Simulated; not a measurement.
# The vacancy V_S (site 2) in SrAl2S4 (Cccm) at charge +2, part 2 of 2

Aim: the structure, spin and electronic states of V_S (site 2) in SrAl2S4 (Cccm) with charge +2. The model is a cell of 56 host atoms with 1 S taken out.

Plane-wave PAW DFT, PBEsol; relaxation and single points of a defect supercell at fixed charge in a uniform background.

So far: The starting structure; Relaxing the atoms, PBEsol.

**3. Single point**

Level of this step: plane-wave PAW DFT, PBEsol; single point of a charged defect supercell on the structure relaxed with PBEsol.

Defect states can disperse in a cell of this size, so the energy is taken again at a 2×2×2 shifted mesh, on the relaxed structure. This run also reports how far each state near the gap is spread.

The sampling is now a 2×2×2 shifted mesh.

Input file qp2.point/input.yaml:

```yaml
crystal:
  checkpoint: "../qp2.relax.run"
  host: checkpoint
total_charge: 2
basis:
  ecutwfc: 420
  xc_grid: 2
hamiltonian:
  xc: pbesol
kpoints:
  mp_grid: { grid: [2, 2, 2], shift: [0.5, 0.5, 0.5] }
scf:
  occupations: { method: fermi_dirac, width: 0.01 }
  max_iter: 80
output:
  forces: true
  eigenvalues: true
  charged_corrections:
    epsilon: [5.15, 4.65, 4.64]
    static_epsilon: [9.32, 8.46, 7.92]
    defect_position: [0.417431, 0.417431, 0.832569]
  eigenstates: { localisation: true }
  populations: true
  band_densities: [{ bands: [v1, v1] }, { bands: [c1, c1] }]
  write_density: true
  write_potential: true
  volumetric_format: npy
checkpoint:
  read: "../qp2.relax.run"
  write: "../qp2.point.run"
  compress: false
  write_wavefunctions: false
  write_every: 100000
```

Command:

```
dft run input.yaml --threads 4 --pin off --max-ram 7536MiB --backend cpu --events-out ev --progress --plain --runs-dir out
```

Numbers of over 12 decimals in the logs are rounded to 6 here.

Output:

```text
[...]
crystal.checkpoint: the structure is that of <dir>, a `relax` run, at its step 11: its result, under pbesol at a charge of 2 e; 55 atoms read, 0 with a starting moment; crystal.structure_sha256 for this input is
[...]
Crystal: 55 atoms, lattice volume = 1277.713 Å³
Basis set: ecut = 420 eV, 24919 PW (Γ), exchange–correlation on 200×162×160 points (8 copies of the dense FFT grid, shifted against one another)
Bands: 211, of which v1, the nominal top of the filled ones, is band 156 counted from 1 (155 counted from 0)
Symmetry: 1 space group operations
[...]
k-points: 4 of 8 (time reversal used)
[...]
iter 1 solved again at ethr=6.50e-7 eV; its pass at ethr=3.10e-3 eV (dr2=2.03e-3 eV) is discarded
[...]
SCF iter   6: F=-63853.138965 eV  HF=-63853.138965 eV  |F-HF|=2.46e-8  |Δ(HF+E_count)|=   2.57e-7  Δρ=7.88e-7  dr2=2.19e-8  ethr=3.21e-11  ⟨swp⟩=14.0  Hψ=6753  notcnv=0
SCF 1 converged in 6 iterations: F = -63853.138965 eV  dr2 = 2.19e-8
[...]
SCF converged after 6 iterations
Free energy (F): -63853.138965 eV
[...]
Internal energy: -63853.138965 eV  (E = F + TS)
E sigma→0 (E₀):  -63853.138965 eV
Fermi energy:    5.945652 eV
[...]
--- Forces (eV/Å), atoms counted from 1 ---
  atom   1  Sr    -0.00017629     0.00448639    -0.01020922
  atom   2  Sr    -0.00179499     0.00308370    -0.01199713
  [... 3 atoms left out ...]
  atom   6  Sr    -0.00564241     0.00238866    -0.00066870
  [... 1 atom left out ...]
  atom   8  Sr     0.00207228     0.00267434     0.00035392
  [... 3 atoms left out ...]
  atom  12  Al     0.01602130     0.00158058    -0.00898386
  [... 1 atom left out ...]
  atom  14  Al    -0.01910568    -0.00470649    -0.00434652
  [... 11 atoms left out ...]
  atom  26  S      0.01829099    -0.00624437     0.01111655
  [... 1 atom left out ...]
  atom  28  S      0.00663214     0.00506303     0.00364074
  [... 1 atom left out ...]
  atom  30  S     -0.00399501     0.00615247    -0.00400703
  [... 17 atoms left out ...]
  atom  48  S     -0.00063769     0.00081673     0.01071400
  atom  49  S      0.00956658     0.00179275    -0.01418574
  [... 2 atoms left out ...]
  atom  52  S      0.00306235    -0.00862532     0.00051246
  [... 3 atoms left out ...]
  max |Σ_I F_I| component: 1.87e-5 eV/Å
[...]
F Makov-Payne    = n/a  (the rows are of the electrons' constant alone; dft place-levels tells what screens the charge)
[...]
--- Band table (eV) ---
[...]
[... further k-points left out ...]
--- Löwdin populations: 55 sites ---
  site symbol       q [e]
     0     Sr      8.3106
     1     Sr      8.2985
  [... 3 atoms left out ...]
     5     Sr      8.3040
  [... 1 atom left out ...]
     7     Sr      8.3039
  [... 3 atoms left out ...]
    11     Al      2.4390
  [... 1 atom left out ...]
    13     Al      2.4388
  [... 11 atoms left out ...]
    25      S      6.5721
  [... 1 atom left out ...]
    27      S      6.5190
  [... 1 atom left out ...]
    29      S      6.5186
  [... 17 atoms left out ...]
    47      S      6.4555
    48      S      6.5461
  [... 2 atoms left out ...]
    51      S      6.5463
  [... 3 atoms left out ...]
  spilling = 0.012231 (of n_electrons = 312.000000)
--- Band densities, each state counted as filled ---
  window                                       electrons  max residual (eV)  cut levels
  bands: [v1, v1]                               2.000000             1.7e-9           0
  bands: [c1, c1]                               2.000000             3.6e-4           0
```

Elapsed: 84 s, on 4 threads of Arm Neoverse V1, shared host; peak memory 4.7 GiB; 5.4 min of CPU time.

Under PBEsol at a 2×2×2 shifted mesh the largest force component on this structure is 0.04 eV/Å.

States next to the filling edge at the first k-point, on the run's own zero (eigenstates.tsv). The participation number counts the atoms that a state is spread over, of 55; bands count from 0.

```tsv
spin	band	energy (eV)	occupation	participation	largest share on	share
both	150	3.878	2.00	27.8	S46	0.06
both	151	3.911	2.00	28.9	S27	0.08
both	152	4.067	2.00	24.1	S45	0.11
both	153	4.137	2.00	31.4	S47	0.07
both	154	4.174	2.00	29.7	S47	0.09
both	155	4.262	2.00	20.6	S47	0.08
both	156	7.612	0.00	15.8	Al12	0.12
both	157	8.062	0.00	27.9	Al12	0.09
both	158	8.133	0.00	31.3	Al14	0.07
both	159	8.247	0.00	31.4	Al12	0.09
both	160	8.344	0.00	35.1	Al18	0.06
```

Under PBEsol at the first k-point of a 2×2×2 shifted mesh, the highest filled state is spread over 21 of 55 atoms, and the lowest empty one, 3.35 eV above it, is spread over 16 of 55 atoms.

Löwdin populations of the atoms near the centre, and their excess over far atoms of the same element, which can also hold differences between inequivalent host sites (the log counts sites from 0):

```tsv
atom	distance from the centre (Å)	electrons	excess
Sr6	3.25	8.304	-0.007
Sr8	3.25	8.304	-0.007
Al12	3.39	2.439	0.000
Al14	3.39	2.439	0.000
S52	3.47	6.546	-0.001
S49	3.47	6.546	-0.001
S48	3.69	6.455	-0.092
S28	3.78	6.519	-0.028
```

Smooth density of the highest filled band in the ac plane at fractional y = 0.417, through the centre, with atoms of Sr and Al and S within 0.45 Å of it.

Ten even steps from '0' (0.00 × 1e-2 Å⁻³) to '9' (3.79 × 1e-2 Å⁻³), each cell a mean:
```
00000000000000000000000000000000000000000
00011000000000000000000001110000012320000
00001000000000000000000001221000013652100
00000000000000000000000000011000002550131
20000000000000000000000000000000000121265
41000000000000000000000000000000000001145
21000000000000000000000000000000000000001
00000000000000000000000000000000000000000
00000000000000000000000000000000000000000
00000000000000000000000000000000000000000
00000000000000000000000000000000000000000
00000000000000000000000000000000000000000
00110000000001100000000000000000000000000
00122321000013531000000000000000000000000
00001332100014993000000000100000000000000
00000111100002593033100000000000000000000
00000000000000122179410000000000000000000
00000000000000000037630000000000000000000
00000000000000000002321000000000000000000
00000000000000000000010000000000000000000
00000000000000000000000000000000000000000
00000000000000000000000000000000000000000
00000000000000000000000000000000000000000
00000000000000000000000000000000000000000
```
Columns run along a (14.7 Å), rows up along c (11.9 Å). Atoms in or near the plane, at fractional coordinates: Sr at (0.88, 0.64), Al at (0.61, 0.12), Al at (0.71, 0.53), Al at (0.13, 0.63), S at (0.90, 0.34), S at (0.92, 0.83), S at (0.41, 0.34).

Smooth density of the lowest empty band in the ac plane at fractional y = 0.417, through the centre, with atoms of Sr and Al and S within 0.45 Å of it.

Ten steps, logarithmic in the rise over the least value, from '0' (0.00 × 1e-2 Å⁻³) to '9' (9.28 × 1e-2 Å⁻³), each cell a mean:
```
12355421111111000000000000000000000000000
00134431111111100000000000000000000000000
00001321000111110000000000000000000000000
00000122100001111111100000000000000000000
00000111110000000111111100000000000000000
00000001110000000001111111000000000000000
00000000000000000000111111000000110000000
00000000000000000000001110001111011011000
00000000000000000000000001234544321111000
00000000000000000000000012346776543111000
00000000000000000000001002456898754201100
00000000000000000000001211456799974200000
00000000000000000000001232257899975111100
00000000000000000000000134325789874144310
00000000000000000000000013432356642256520
22210000000000000000000001232123313675421
66532100000000000000000000011110002577345
88764200000000000000000000000110001355347
89876310000000000000000000000000000012136
78876420000000000000000000000000000000025
57764310100000000000000000000000000100013
24554211111000000000000000000000000000001
12333100121100000000000000000000000000000
12343200122110000000000000000000000000001
```
Columns run along a (14.7 Å), rows up along c (11.9 Å). Atoms in or near the plane, at fractional coordinates: Sr at (0.88, 0.64), Al at (0.61, 0.12), Al at (0.71, 0.53), Al at (0.13, 0.63), S at (0.90, 0.34), S at (0.92, 0.83), S at (0.41, 0.34).

Electrostatic potential energy in the ac plane at fractional y = 0.417, through the centre, with atoms of Sr and Al and S within 0.45 Å of it. With pseudopotentials it is smooth inside the atoms' cores, unlike the true potential.

Ten even steps from '0' (-32 eV) to '9' (10 eV), each cell a mean:
```
99754689999999999999999877899999999888899
99864478999999999999999876789999998667999
99998778999999999999999998789999997201479
99999999999999999999999999999999998402127
89999999999999999999999999999998899841003
78889999999999999999999999999988778886324
76557899999999999999999999999987423578888
86444589999999999999999998999987400037899
98545458999999999999999987678898620003789
99864446899999999999999986445688874001589
99887667899999999999999987456558888655688
98777888999999999999999998645646899888889
99743589999999999999999877875445788899999
99863368999998767899999876688767776457999
99998668999998400269999997778998884001489
99999999999999601115999999989999997212048
89999999999999961001799999999999999720016
78889999999999997423688999999988888986446
76567899999999999988776678999987656889888
85444689999999999999864456899986301378999
97544468999999999999975565589997400026899
99764457999999999999997555468998740003789
99887778899999999999999865568999986324789
98777889999999999999999888888999998877789
```
Columns run along a (14.7 Å; values clipped at the 3rd and 97th percentile), rows up along c (11.9 Å). Atoms in or near the plane, at fractional coordinates: Sr at (0.88, 0.64), Al at (0.61, 0.12), Al at (0.71, 0.53), Al at (0.13, 0.63), S at (0.90, 0.34), S at (0.92, 0.83), S at (0.41, 0.34).

From the caveats of place-levels on the PBEsol run of this state at a 2×2×2 shifted mesh, each cut to its opening words:

- charge +2: it parts from the run at its places by a charge that spreads by about 2.6 Å along one vector (1.6 Å or more is wide), by its potential at epsilon [5.15, 4.65, [...]
- charge +2: its alignment with the host at atomic sites is doubtful: the mean over the far sites moves by -0.2041 eV from their farther parts to their nearer, more than [...]

**4. Summary of results**

| Item | Value |
| --- | --- |
| charge | +2 |
| total moment | none, the run has no spin polarisation |
| energy gained in the first finished relaxation of this state as set up | 2.68 eV, from the randomly displaced start |
| largest displacement from the ideal sites | 1.15 Å |
| atoms nearest to the centre | Sr 3.25, Sr 3.25, Al 3.39, Al 3.39, S 3.47, S 3.47 Å |
| highest filled state at the first k-point | spread over 21 of 55 atoms |
| lowest empty state at the first k-point | 3.35 eV above it, spread over 16 of 55 atoms |

**Reading.** At charge +2 the cell relaxes by 2.68 eV from its start (a figure that depends in part on that start) in its first finished relaxation; after the last one (PBEsol) atoms stand up to 1.15 Å from the ideal sites; at the first k-point the highest filled state is spread over 21 of 55 atoms and the lowest empty one lies 3.35 eV above it. place-levels (PBEsol) holds charge +2 at 0 μB, and puts (+2/+1) at 1.49 eV (no change of the lowest state) above the valence top, with a gap of 3.80 eV. The energy fell by 2.678 eV from the randomly displaced start; against the sites as typed, Al12 ends farthest off, by 1.15 Å, once the mean shift is taken out. Against a neutral run at the same places, place-levels reads the difference in charge as wide (2.58 Å where it is widest against the cell, wide from 1.60 Å); the carrier so read can be that of either run. Limits: PBEsol makes the gap too small and tends to spread out bound carriers.

[Logs are printed without paths, hosts, clocks, repeated set-up lines and the standing remarks that a program may print on its own settings, such as how far it seeks lower states.]

[Hosts, paths, dates, database ids (printed as entryN), source tags and the programs' standing remarks are cut or masked in the printed files.]

[A defect's name tells the site on which it was built; relaxed atoms can leave that site.]

[For some hosts the program warned that the k-mesh of the response run may be too coarse for force constants and the static dielectric constant; such warnings are not shown here.]
